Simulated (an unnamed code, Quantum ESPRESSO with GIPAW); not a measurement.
# Rb3SiF7: working out the 87Rb quadrupolar coupling

A plane-wave PAW calculation (PBEsol, the unnamed code) gives this electric field gradient, in 10²¹ V/m² and Cartesian axes, at one Rb site of Rb3SiF7 (atom 1; RbF10; site symmetry m2m):

```
     -0.0843       -0.8546        0.0000
     -0.8546       -0.0843        0.0000
      0.0000        0.0000        0.1686
```

87Rb has spin 3/2, Q = 0.1335 barn and |γ|/2π = 13.9814 MHz/T. The cell is the P4/mbm form of a database entry, atoms relaxed, static and at 0 K. The PAW files were made for PBE.

**Task.** Find C_Q, η_Q and ν_Q, and the shift and width of the central transition under fast MAS at 9.4 T and 16.4 T.

1. The tensor is symmetric and traceless. Its eigenvalues, ordered by size, are V_xx = 0.1686, V_yy = 0.7703 and V_zz = -0.9389.

2. η_Q = (V_xx − V_yy)/V_zz = 0.641.

3. C_Q = eQV_zz/h. One unit of 10²¹ V/m² with one barn gives 24.18 MHz, so C_Q = 24.18 × 0.1335 × −0.9389 = -3.031 MHz. A spectrum shows its size, not its sign.

4. ν_Q = 3C_Q/[2I(2I−1)] = 1.515 MHz in size, and P_Q = |C_Q|√(1 + η²/3) = 3.232 MHz.

5. The resonances lie at ν0 = 131.43 and 229.30 MHz, so ν_Q/ν0 is 0.012 at most and second order holds. The centre of gravity moves by δ_Q = −(3/40)(P_Q/ν0)² F × 10⁶ ppm, with F = [I(I+1) − 3/4]/[I²(2I−1)²] = 0.3333: -15.1 ppm at 9.4 T and -4.97 ppm at 16.4 T.

6. Summing the second-order term over orientations gives a full width of 34.9 ppm (4.6 kHz) and 11.5 ppm (2.6 kHz). In ppm both fall as 1/B²: (9.4/16.4)² = 0.329. The spinning rate must pass the static width for this shape to show cleanly.

Run time: 6.9 s on 4 threads of Arm Neoverse V1, shared host (unnamed code, SCF and fields at the nuclei, PBEsol, Rb3SiF7, 22 atoms, k-mesh 2×2×3, cutoff 420 eV).

[Banner, clock, file and message-heading lines were taken out of the pw.x and gipaw.x logs.]

[Logs are printed without paths, hosts, clocks, repeated set-up lines and the standing remarks that a program may print on its own settings, such as how far it seeks lower states.]

[Hosts, paths, dates, database ids (printed as entryN), source tags and the programs' standing remarks are cut or masked in the printed files.]

[This study's Quantum ESPRESSO runs used a patched development version (8.0dev).]
